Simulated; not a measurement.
## Charge state +1 of B_Li in LiLaO2 (P2_1/c)

Wanted: the geometry of B_Li at charge +1 in LiLaO2 (P2_1/c), and the states that it brings. We take a cell of 64 host atoms with 1 Li taken out and 1 B put in.

Main program and level: unnamed code; plane-wave PAW DFT, PBEsol and r2SCAN; relaxation and single points of a defect supercell at fixed charge in a uniform background.

**1. The structure**

The cell holds 64 atoms: 15 Li, 1 B, 16 La and 32 O. Its edges and angles: a = 10.981 Å, b = 9.563 Å, c = 10.981 Å, α = 111.2°, β = 111.8°, γ = 111.1°. It derives from LiLaO2 (space group P2_1/c). Nearest the centre at fractional (0.664, 0.676, 0.653): B12 at 0.00 Å, O52 at 1.91 Å, O56 at 1.99 Å, O44 at 2.13 Å, O40 at 2.13 Å, La32 at 2.75 Å, O57 at 2.87 Å, La28 at 2.95 Å. The cell carries charge +1.

The host's dielectric constants go in as inputs: (4.50, 4.58, 4.51) for the electrons alone, principal values (19.87, 20.07, 24.42) with the ions, from a response run on this crystal (DFPT, PBEsol) at that run's own cell.

The cell's shortest repeat is 9.6 Å.

The total moment is held at 1 μB.

**2. Relaxing the atoms, PBEsol**

Each atom starts 0.05 Å or so off its site in a random direction. Forces are taken at one point at (¼, ¼, ¼). The cell holds 1 electron fewer than the neutral one, with a uniform background that keeps it neutral on the whole. The electron count is odd, so at least one spin is unpaired; this run locks the moment at 1 μB.

Contents of qp1_M1.relax/input.yaml:

```yaml
crystal:
  lattice:
    - [-7.10172383, 6.15869257, 5.67639954]
    - [4.55785073, -6.15869257, 5.72242795]
    - [7.10172383, 6.15869257, -5.67639954]
  atoms:
    - { symbol: Li, position: [0.33570452, 0.3238903, 0.34722589] }
    - { symbol: Li, position: [0.33570452, 0.8238903, 0.84722589] }
    - { symbol: Li, position: [0.83570452, 0.3238903, 0.84722589] }
    - { symbol: Li, position: [0.83570452, 0.8238903, 0.34722589] }
    - { symbol: Li, position: [0.02333559, 0.4261097, 0.26181421] }
    - { symbol: Li, position: [0.02333559, 0.9261097, 0.76181421] }
    - { symbol: Li, position: [0.52333559, 0.4261097, 0.76181421] }
    - { symbol: Li, position: [0.52333559, 0.9261097, 0.26181421] }
    - { symbol: Li, position: [0.16429548, 0.1761097, 0.65277411] }
    - { symbol: Li, position: [0.16429548, 0.6761097, 0.15277411] }
    - { symbol: Li, position: [0.66429548, 0.1761097, 0.15277411] }
    - { symbol: Li, position: [0.66429548, 0.6761097, 0.65277411] }
    - { symbol: Li, position: [0.47666441, 0.0738903, 0.73818579] }
    - { symbol: Li, position: [0.47666441, 0.5738903, 0.23818579] }
    - { symbol: Li, position: [0.97666441, 0.0738903, 0.23818579] }
    - { symbol: Li, position: [0.97666441, 0.5738903, 0.73818579] }
    - { symbol: La, position: [0.31346854, 0.49787746, 0.61403179] }
    - { symbol: La, position: [0.31346854, 0.99787746, 0.11403179] }
    - { symbol: La, position: [0.81346854, 0.49787746, 0.11403179] }
    - { symbol: La, position: [0.81346854, 0.99787746, 0.61403179] }
    - { symbol: La, position: [0.11615433, 0.25212254, 0.06559107] }
    - { symbol: La, position: [0.11615433, 0.75212254, 0.56559107] }
    - { symbol: La, position: [0.61615433, 0.25212254, 0.56559107] }
    - { symbol: La, position: [0.61615433, 0.75212254, 0.06559107] }
    - { symbol: La, position: [0.18653146, 0.00212254, 0.38596821] }
    - { symbol: La, position: [0.18653146, 0.50212254, 0.88596821] }
    - { symbol: La, position: [0.68653146, 0.00212254, 0.88596821] }
    - { symbol: La, position: [0.68653146, 0.50212254, 0.38596821] }
    - { symbol: La, position: [0.38384567, 0.24787746, 0.93440893] }
    - { symbol: La, position: [0.38384567, 0.74787746, 0.43440893] }
    - { symbol: La, position: [0.88384567, 0.24787746, 0.43440893] }
    - { symbol: La, position: [0.88384567, 0.74787746, 0.93440893] }
    - { symbol: O, position: [0.12729314, 0.05250471, 0.16469353] }
    - { symbol: O, position: [0.12729314, 0.55250471, 0.66469353] }
    - { symbol: O, position: [0.62729314, 0.05250471, 0.66469353] }
    - { symbol: O, position: [0.62729314, 0.55250471, 0.16469353] }
    - { symbol: O, position: [0.11218881, 0.19749529, 0.82478842] }
    - { symbol: O, position: [0.11218881, 0.69749529, 0.32478842] }
    - { symbol: O, position: [0.61218881, 0.19749529, 0.32478842] }
    - { symbol: O, position: [0.61218881, 0.69749529, 0.82478842] }
    - { symbol: O, position: [0.37270686, 0.44749529, 0.83530647] }
    - { symbol: O, position: [0.37270686, 0.94749529, 0.33530647] }
    - { symbol: O, position: [0.87270686, 0.44749529, 0.33530647] }
    - { symbol: O, position: [0.87270686, 0.94749529, 0.83530647] }
    - { symbol: O, position: [0.38781119, 0.30250471, 0.17521158] }
    - { symbol: O, position: [0.38781119, 0.80250471, 0.67521158] }
    - { symbol: O, position: [0.88781119, 0.30250471, 0.67521158] }
    - { symbol: O, position: [0.88781119, 0.80250471, 0.17521158] }
    - { symbol: O, position: [0.08328271, 0.18499896, 0.47130777] }
    - { symbol: O, position: [0.08328271, 0.68499896, 0.97130777] }
    - { symbol: O, position: [0.58328271, 0.18499896, 0.97130777] }
    - { symbol: O, position: [0.58328271, 0.68499896, 0.47130777] }
    - { symbol: O, position: [0.28630881, 0.06500104, 0.64828375] }
    - { symbol: O, position: [0.28630881, 0.56500104, 0.14828375] }
    - { symbol: O, position: [0.78630881, 0.06500104, 0.14828375] }
    - { symbol: O, position: [0.78630881, 0.56500104, 0.64828375] }
    - { symbol: O, position: [0.41671729, 0.31500104, 0.52869223] }
    - { symbol: O, position: [0.41671729, 0.81500104, 0.02869223] }
    - { symbol: O, position: [0.91671729, 0.31500104, 0.02869223] }
    - { symbol: O, position: [0.91671729, 0.81500104, 0.52869223] }
    - { symbol: O, position: [0.21369119, 0.43499896, 0.35171625] }
    - { symbol: O, position: [0.21369119, 0.93499896, 0.85171625] }
    - { symbol: O, position: [0.71369119, 0.43499896, 0.85171625] }
    - { symbol: O, position: [0.71369119, 0.93499896, 0.35171625] }
  supercell: [1, 1, 1]
  defects: [{ substitution: { at: 11, symbol: B } }]
total_charge: 1
basis:
  ecutwfc: 420
  xc_grid: 2
hamiltonian:
  xc: pbesol
kpoints:
  mp_grid: { grid: [1, 1, 1], shift: [0.25, 0.25, 0.25] }
magnetization:
  spin_polarized: true
  initial_magnetization: 1
  spin_locking: { lock_magnetization: hard }
scf:
  occupations: { method: fixed }
  max_iter: 60
output:
  forces: true
  charged_corrections:
    epsilon: [4.5, 4.58, 4.51]
    static_epsilon: [[20.94, 0.0, 1.74], [0.0, 19.87, 0.0], [1.74, 0.0, 23.55]]
relax:
  f_tol: 0.02
  max_steps: 80
  random_displacement: { amplitude: 0.05, seed: 1046 }
checkpoint:
  write: "../qp1_M1.relax.run"
  compress: false
  write_wavefunctions: true
  write_every: 100000
```

Launch:

```bash
$ dft run input.yaml --threads 4 --pin off --max-ram 7536MiB --backend cpu --events-out ev --progress --plain --runs-dir out
```

Numbers of over 12 decimals in the logs are rounded to 6 here.

The log of the run:

```text
[... repeated set-up lines and file paths are left out, and long positions are rounded to six places ...]
Engine: dft, aarch64-unknown-linux-gnu
Pseudopotentials: kind: paw
Pseudopotential: Li, paw, valence charge 3, recommended cutoff 420 eV (normal), Li.paw
Pseudopotential: B, paw, valence charge 3, recommended cutoff 420 eV (normal), B.paw
Pseudopotential: La, paw, valence charge 11, recommended cutoff 420 eV (normal), La.paw
Pseudopotential: O, paw, valence charge 6, recommended cutoff 420 eV (normal), O.paw
Functional definition: PBEsol
  exchange = pbesol_x
  correlation = pbesol_c
Crystal: 64 atoms, lattice volume = 819.245 Å³
Basis set: ecut = 420 eV, 16015 PW (Γ), exchange–correlation on 150×128×150 points (8 copies of the dense FFT grid, shifted against one another)
Bands: 272, of which v1, the nominal top of the filled ones, is band 208 counted from 1 (207 counted from 0)
Symmetry: 1 space group operations
k-points: 1
Non-local potential: Li, projectors of the file, l = 0: 3, l = 1: 2, l = 2: 1
Non-local potential: B, projectors of the file, l = 0: 2, l = 1: 2, l = 2: 1
Non-local potential: La, projectors of the file, l = 0: 3, l = 1: 2, l = 2: 2, l = 3: 3
Non-local potential: O, projectors of the file, l = 0: 2, l = 1: 2, l = 2: 1
PAW form: soft (Blöchl's): semilocal exchange-correlation on the pseudo side does not see the compensation charge
PAW frozen core: B, regenerated for the run's functional, and the local potential with it (the file was generated under x = pbe(κ = 0.804, μ = 0.219515), c = pbe(β = 0.066725))
PAW frozen core: La, regenerated for the run's functional, and the local potential with it (the file was generated under x = pbe(κ = 0.804, μ = 0.219515), c = pbe(β = 0.066725))
PAW frozen core: O, regenerated for the run's functional, and the local potential with it (the file was generated under x = pbe(κ = 0.804, μ = 0.219515), c = pbe(β = 0.066725))
PAW one-centre angular grid: Li, 110 points (default); XC on 64 Gauss nodes
PAW one-centre angular grid: B, 110 points (default); XC on 64 Gauss nodes
PAW one-centre angular grid: La, 590 points (default); XC on 64 Gauss nodes
PAW one-centre angular grid: O, 110 points (default); XC on 64 Gauss nodes
Initial density: superposition of atomic densities (chi_scale 0.1, normalization cell, long waves kept (reshape's long-wave potential 0.09 eV rms))
Starting moments: Σ|m| = 1 μB on 64 of 64 sites
Initial wavefunctions: pseudopotential atomic-orbital guess
Functional: x = pbesol(κ = 0.804, μ = 0.123457), c = pbesol(β = 0.046)
SCF iter   1: F=—  HF=-119840.668284 eV  |F-HF|=—  |Δ(HF+E_count)|=         —  Δρ=3.64e-2 (↑3.64e-2 ↓3.38e-2)  dr2=6.28e1  dr2_m=1.20e-1  M=1.000 μB ∫|m|=1.024 μB  β_m=0.30  ethr=3.10e-3  ⟨swp⟩=4.0  Hψ=1878  notcnv=0  defer=86
preconditioner: auto → Resta (q_TF=auto, 2.436 Å⁻¹)  ε∞=5.9  [insulator: Δε(μ)=0.029 eV  Ē_g=11.003 eV  n_scr=198 (ndim 8)  ℏωp=24.4 eV  f_vac=0.000  ε∞_Penn≈5.9]
spin=Collinear: Resta preconditioning applied to the charge; magnetization (m = ρ↑ − ρ↓) channel mixes plain (no charge-response kernel on spin).
SCF iter   2: F=—  HF=-119832.235054 eV  |F-HF|=—  |Δ(HF+E_count)|=    8.43e0  Δρ=1.70e-2 (↑1.53e-2 ↓1.70e-2)  dr2=1.34e1  dr2_m=1.31e-1  M=1.000 μB ∫|m|=1.027 μB  β_m=0.38  ethr=3.10e-3  ⟨swp⟩=6.0  Hψ=1423  notcnv=0  defer=119
SCF iter   3: F=—  HF=-119830.687803 eV  |F-HF|=—  |Δ(HF+E_count)|=    1.55e0  Δρ=1.03e-2 (↑9.28e-3 ↓1.03e-2)  dr2=4.53e0  dr2_m=6.10e-2  M=1.000 μB ∫|m|=1.037 μB  β_m=0.56  ethr=3.10e-3  ⟨swp⟩=6.5  Hψ=1091  notcnv=0  defer=123
SCF iter   4: F=—  HF=-119830.160045 eV  |F-HF|=—  |Δ(HF+E_count)|=   5.28e-1  Δρ=3.12e-3 (↑3.12e-3 ↓2.89e-3)  dr2=3.25e-1  dr2_m=1.27e-3  M=1.000 μB ∫|m|=1.067 μB  β_m=0.63  ethr=1.09e-3  ⟨swp⟩=7.0  Hψ=1178  notcnv=0  defer=124
SCF iter   5: F=—  HF=-119830.176438 eV  |F-HF|=—  |Δ(HF+E_count)|=   1.64e-2  Δρ=1.87e-3 (↑1.78e-3 ↓1.87e-3)  dr2=1.15e-1  dr2_m=8.40e-4  M=1.000 μB ∫|m|=1.073 μB  β_m=0.61  ethr=7.82e-5  ⟨swp⟩=4.0  Hψ=919  notcnv=0  defer=125
SCF iter   6: F=—  HF=-119830.174542 eV  |F-HF|=—  |Δ(HF+E_count)|=   1.90e-3  Δρ=5.93e-4 (↑5.48e-4 ↓5.93e-4)  dr2=1.04e-2  dr2_m=1.15e-4  M=1.000 μB ∫|m|=1.073 μB  β_m=0.73  ethr=2.77e-5  ⟨swp⟩=4.0  Hψ=785  notcnv=0  defer=125
SCF iter   7: F=—  HF=-119830.178367 eV  |F-HF|=—  |Δ(HF+E_count)|=   3.82e-3  Δρ=3.26e-4 (↑3.15e-4 ↓3.26e-4)  dr2=3.36e-3  dr2_m=1.90e-5  M=1.000 μB ∫|m|=1.072 μB  β_m=0.66  ethr=2.51e-6  ⟨swp⟩=4.0  Hψ=803  notcnv=0  defer=125
SCF iter   8: F=—  HF=-119830.178152 eV  |F-HF|=—  |Δ(HF+E_count)|=   2.15e-4  Δρ=1.08e-4 (↑1.08e-4 ↓1.03e-4)  dr2=3.43e-4  dr2_m=3.82e-6  M=1.000 μB ∫|m|=1.072 μB  β_m=0.79  ethr=8.09e-7  ⟨swp⟩=3.0  Hψ=905  notcnv=0  defer=125
SCF iter   9: F=—  HF=-119830.178219 eV  |F-HF|=—  |Δ(HF+E_count)|=   6.73e-5  Δρ=5.79e-5 (↑5.79e-5 ↓5.57e-5)  dr2=1.06e-4  dr2_m=4.04e-7  M=1.000 μB ∫|m|=1.072 μB  β_m=0.71  ethr=8.27e-8  ⟨swp⟩=2.0  Hψ=797  notcnv=0  defer=125
SCF iter  10: F=—  HF=-119830.178206 eV  |F-HF|=—  |Δ(HF+E_count)|=   1.39e-5  Δρ=1.48e-5 (↑1.47e-5 ↓1.48e-5)  dr2=9.04e-6  dr2_m=7.38e-8  M=1.000 μB ∫|m|=1.072 μB  β_m=0.83  ethr=2.41e-9  ⟨swp⟩=3.0  Hψ=2099  notcnv=0
SCF iter  11: F=-119830.178203 eV  HF=-119830.178209 eV  |F-HF|=6.09e-6  |Δ(HF+E_count)|=   3.02e-6  Δρ=1.62e-5 (↑1.62e-5 ↓1.59e-5)  dr2=7.61e-6  dr2_m=1.32e-8  M=1.000 μB ∫|m|=1.072 μB  ethr=2.18e-9  ⟨swp⟩=4.0  Hψ=1398  notcnv=0
SCF 1 converged in 11 iterations: F = -119830.178203 eV  dr2 = 7.61e-6
  greatest PAW one-centre occupation: 1.000 electrons in one spin orbital (limit 2), on the Li atom at site 12 (counted from 0), in its partial waves of l = 0
relax step   1: F+E_penalty+E_count = -119830.17820251 eV  Δ(F+E_penalty+E_count) = +0.000e0 eV  max|allowed force component| = 2.776e0 eV/Å  Δτ_max = 0.0000 Å  (11 SCF iters, dr2 threshold 1.00e-5 eV, accepted)
[... the SCF cycles and remarks between the steps are left out from here to the last step ...]
relax step   2: F+E_penalty+E_count = -119831.43598934 eV  Δ(F+E_penalty+E_count) = -1.258e0 eV  max|allowed force component| = 3.057e0 eV/Å  Δτ_max = 0.1949 Å  (7 SCF iters, dr2 threshold 1.00e-4 eV, accepted)
relax step   3: F+E_penalty+E_count = -119833.29620679 eV  Δ(F+E_penalty+E_count) = -1.860e0 eV  max|allowed force component| = 2.512e0 eV/Å  Δτ_max = 0.1986 Å  (7 SCF iters, dr2 threshold 1.00e-4 eV, accepted)
relax step   4: F+E_penalty+E_count = -119834.46748643 eV  Δ(F+E_penalty+E_count) = -1.171e0 eV  max|allowed force component| = 1.848e0 eV/Å  Δτ_max = 0.1903 Å  (7 SCF iters, dr2 threshold 1.00e-4 eV, accepted)
relax step   5: F+E_penalty+E_count = -119834.93230382 eV  Δ(F+E_penalty+E_count) = -4.648e-1 eV  max|allowed force component| = 8.576e-1 eV/Å  Δτ_max = 0.2000 Å  (8 SCF iters, dr2 threshold 1.00e-4 eV, accepted)
relax step   6: F+E_penalty+E_count = -119835.00751461 eV  Δ(F+E_penalty+E_count) = -7.521e-2 eV  max|allowed force component| = 2.567e0 eV/Å  Δτ_max = 0.2000 Å  (7 SCF iters, dr2 threshold 1.00e-4 eV, accepted)
relax step   7: F+E_penalty+E_count = -119835.21995314 eV  Δ(F+E_penalty+E_count) = -2.124e-1 eV  max|allowed force component| = 9.737e-1 eV/Å  Δτ_max = 0.1127 Å  (7 SCF iters, dr2 threshold 1.00e-4 eV, accepted)
relax step   8: F+E_penalty+E_count = -119835.19845357 eV  Δ(F+E_penalty+E_count) = +2.150e-2 eV  max|allowed force component| = 6.715e-1 eV/Å  Δτ_max = 0.2000 Å  (7 SCF iters, dr2 threshold 1.00e-4 eV, rejected (line search))
relax step   9: F+E_penalty+E_count = -119835.36154242 eV  Δ(F+E_penalty+E_count) = -1.416e-1 eV  max|allowed force component| = 1.299e-1 eV/Å  Δτ_max = 0.0868 Å  (10 SCF iters, accepted)
relax step  10: F+E_penalty+E_count = -119835.37138385 eV  Δ(F+E_penalty+E_count) = -9.841e-3 eV  max|allowed force component| = 1.246e-1 eV/Å  Δτ_max = 0.0302 Å  (7 SCF iters, dr2 threshold 1.05e-6 eV, accepted)
relax step  11: F+E_penalty+E_count = -119835.37590745 eV  Δ(F+E_penalty+E_count) = -4.524e-3 eV  max|allowed force component| = 8.077e-2 eV/Å  Δτ_max = 0.0747 Å  (7 SCF iters, dr2 threshold 9.70e-7 eV, accepted)
relax step  12: F+E_penalty+E_count = -119835.37929068 eV  Δ(F+E_penalty+E_count) = -3.383e-3 eV  max|allowed force component| = 2.105e-2 eV/Å  Δτ_max = 0.0114 Å  (5 SCF iters, dr2 threshold 2.74e-6 eV, accepted)
SCF iter   1: F=—  HF=-119835.379833 eV  |F-HF|=—  |Δ(HF+E_count)|=         —  Δρ=1.17e-4 (↑1.17e-4 ↓1.15e-4)  dr2=3.30e-4  dr2_m=1.97e-6  M=1.000 μB ∫|m|=1.063 μB  β_m=0.30  ethr=9.22e-7  ⟨swp⟩=5.0  Hψ=1035  notcnv=0  defer=125
SCF iter   2: F=—  HF=-119835.379816 eV  |F-HF|=—  |Δ(HF+E_count)|=   1.69e-5  Δρ=7.98e-5 (↑7.98e-5 ↓7.84e-5)  dr2=1.44e-4  dr2_m=9.27e-7  M=1.000 μB ∫|m|=1.063 μB  β_m=0.55  ethr=7.96e-8  ⟨swp⟩=2.0  Hψ=598  notcnv=0  defer=123
SCF iter   3: F=—  HF=-119835.379806 eV  |F-HF|=—  |Δ(HF+E_count)|=   1.03e-5  Δρ=2.43e-5 (↑2.41e-5 ↓2.43e-5)  dr2=1.86e-5  dr2_m=5.10e-8  M=1.000 μB ∫|m|=1.063 μB  β_m=0.55  ethr=3.48e-8  ⟨swp⟩=2.0  Hψ=767  notcnv=0  defer=114
SCF iter   4: F=—  HF=-119835.379839 eV  |F-HF|=—  |Δ(HF+E_count)|=   3.29e-5  Δρ=6.49e-6 (↑6.43e-6 ↓6.49e-6)  dr2=1.47e-6  dr2_m=1.37e-8  M=1.000 μB ∫|m|=1.063 μB  β_m=0.75  ethr=4.48e-9  ⟨swp⟩=2.5  Hψ=782  notcnv=0  defer=114
SCF iter   5: F=—  HF=-119835.379839 eV  |F-HF|=—  |Δ(HF+E_count)|=   1.09e-7  Δρ=2.90e-6 (↑2.90e-6 ↓2.81e-6)  dr2=2.30e-7  dr2_m=1.04e-9  M=1.000 μB ∫|m|=1.063 μB  β_m=0.73  ethr=3.55e-10  ⟨swp⟩=2.0  Hψ=810  notcnv=0  defer=114
SCF iter   6: F=-119835.379839 eV  HF=-119835.379839 eV  |F-HF|=1.78e-8  |Δ(HF+E_count)|=   5.05e-9  Δρ=1.30e-6 (↑1.29e-6 ↓1.30e-6)  dr2=4.53e-8  dr2_m=1.94e-10  M=1.000 μB ∫|m|=1.063 μB  ethr=2.41e-11  ⟨swp⟩=4.5  Hψ=1736  notcnv=0
SCF 13 converged in 6 iterations: F = -119835.379839 eV  dr2 = 4.53e-8
relax step  13: F+E_penalty+E_count = -119835.37983909 eV  Δ(F+E_penalty+E_count) = -5.484e-4 eV  max|allowed force component| = 1.901e-2 eV/Å  Δτ_max = 0.0039 Å  (6 SCF iters, accepted)
NSCF: frozen V_eff on 1 k-points
the band table was solved once a step of the walk had ended and its energy, with any forces and stress, was formed, with the checks that follow a solve (2806 applications of the Hamiltonian). They found nothing against the state; [...]
SCF converged after 6 iterations
Stability checked in part: among states of this total moment the steps that led to this state did not find it unstable. No probe was made; neither looks for a lower state of another moment (fixed_total_moment; see scf.lower_state_search)
Magnetization: 1.0000 μB (208.0000 up, 207.0000 down)
Absolute magnetization: 1.0687 μB (∫|ρ↑−ρ↓|, with the PAW one-centre terms)
Spin contamination: 0.0019 ħ² per cell (⟨S²⟩ above its minimum at these occupations)
Per-site moments (μB) at R_I (Å): [(0.00033288, 0.791908), (0.000227718, 0.785002), (9.349153473672051e-5, 0.790449), [... 61 left out ...]
Free energy (F): -119835.379839 eV
Harris-Foulkes:  -119835.379839 eV  (|F-HF|=1.78e-8)
Internal energy: -119835.379839 eV  (E = F + TS)
E sigma→0 (E₀):  -119835.379839 eV
Fermi energy:    12.043485 (↑ 12.043485, ↓ 8.617036) eV
--- Per-component energies (eV) ---
  E_band       = -1209.645894
  E_kinetic    = 9090.277483
  E_local      = -16191.956077  (includes V_loc(G=0)·N_el)
  E_nonlocal   = 2628.471976
  E_hartree    = 5636.855763
  E_xc         = -4771.631068
  E_vxc        = -5639.241337  (∫ρ·V_xc dr)
  E_paw        = -90512.129423  (= ΣΔE_a)
  E_vpaw       = -2370.989271  (= ΣTr[D̂ρ^β])
  E_aug_tail   = 0.077588  (compensation charges beyond the density's cutoff)
  E_ewald      = -25719.202154
  E_core_change = 3.856075  (= ΣΔE_core)
  E_smearing   = -0.000000  (= −TS)
  E_closure    = -0.000000  (closes the sum)
  E_deformation_potential = 20.588148  (in the stress; not in F)
  Σ components = -119835.379839   (vs F -119835.379839, Δ=0.00e0)
--- Forces (eV/Å), atoms counted from 1 ---
  atom   1  Li     0.00195339     0.00110233     0.00288499
  atom   2  Li     0.00004328    -0.00080462     0.00174055
  [... 9 atoms left out ...]
  atom  12  B      0.01901383     0.00018907    -0.01159378
  [... 14 atoms left out ...]
  atom  27  La    -0.00402224     0.00242222    -0.00840942
  atom  28  La     0.00438328    -0.00443464     0.00421677
  [... 3 atoms left out ...]
  atom  32  La     0.00691450     0.00271668     0.00155330
  [... 7 atoms left out ...]
  atom  40  O     -0.00003188     0.00379608     0.00310658
  [... 3 atoms left out ...]
  atom  44  O     -0.00401028    -0.00104433     0.00734142
  [... 7 atoms left out ...]
  atom  52  O     -0.00445255     0.01050776     0.00213550
  [... 3 atoms left out ...]
  atom  56  O     -0.01151248     0.00023017     0.00702556
  atom  57  O     -0.00259249     0.00271802    -0.00063243
  [... 7 atoms left out ...]
  max |Σ_I F_I| component: 4.86e-5 eV/Å
--- Charged-cell corrections in eV (Makov–Payne, q = +1.000 e, ε = [[20.940, 0.000, 1.740], [0.000, 19.870, 0.000], [1.740, 0.000, 23.550]]) ---
  F (periodic)     = -119835.379839  (uncorrected; the corrections below are reported, never added to it)
  E_corr1          = +0.103348  (monopole, q²α_M/2ε̄L, of the cell on which ε is isotropic)
  F Makov-Payne    = -119835.276491  (F + E_corr1; no measured alignment; for a localised charge, not one spread in a band: unchecked)
  no potential alignment in this run, which stands beside a crystal: run the host's input off dft write-host-input, and read the two finished runs by dft place-levels (neither reads a slab, a wire or a sheet, whose cell leaves a vacuum)
--- Band table (eV) ---
  k-point 0 ↑: bands = ["-34.3418", "-34.3310", "-33.9174", "-33.8815", [... 264 left out ...] "14.0948", "14.1001", "14.1086", "14.1151"]
  k-point 0 ↓: bands = ["-34.3352", "-34.2985", "-33.9169", "-33.8811", [... 264 left out ...] "14.1055", "14.1083", "14.1210", "14.1261"]
--- Relaxed structure (13 steps of the walk, 12 accepted, 0 SCFs on fresh bases) ---
  F+E_penalty+E_count = -119835.37983909 eV   max|allowed force component| = 1.901e-2 eV/Å
  atoms:
    - { symbol: Li, position: [0.344279, 0.329487, 0.355101] }
    - { symbol: Li, position: [0.333588, 0.821162, 0.846738] }
    [... 9 atoms left out ...]
    - { symbol: B, position: [0.732157, 0.724858, 0.660848] }
    [... 14 atoms left out ...]
    - { symbol: La, position: [0.678014, -0.007355, 0.880997] }
    - { symbol: La, position: [0.689983, 0.494322, 0.376830] }
    [... 3 atoms left out ...]
    - { symbol: La, position: [0.879028, 0.743937, 0.946503] }
    [... 7 atoms left out ...]
    - { symbol: O, position: [0.610768, 0.700498, 0.839803] }
    [... 3 atoms left out ...]
    - { symbol: O, position: [0.851549, 0.905627, 0.801150] }
    [... 7 atoms left out ...]
    - { symbol: O, position: [0.609939, 0.693125, 0.529989] }
    [... 3 atoms left out ...]
    - { symbol: O, position: [0.758997, 0.591621, 0.653406] }
    - { symbol: O, position: [0.411186, 0.305289, 0.530153] }
    [... 7 atoms left out ...]
```

It took 5 min on 4 threads of Arm Neoverse V2, shared host; peak memory 2.6 GiB.

(Part 1 of 3 ends here.)

[Logs are printed without paths, hosts, clocks, repeated set-up lines and the standing remarks that a program may print on its own settings, such as how far it seeks lower states.]

[Hosts, paths, dates, database ids (printed as entryN), source tags and the programs' standing remarks are cut or masked in the printed files.]

[A defect's name tells the site on which it was built; relaxed atoms can leave that site.]

[For some hosts the program warned that the k-mesh of the response run may be too coarse for force constants and the static dielectric constant; such warnings are not shown here.]
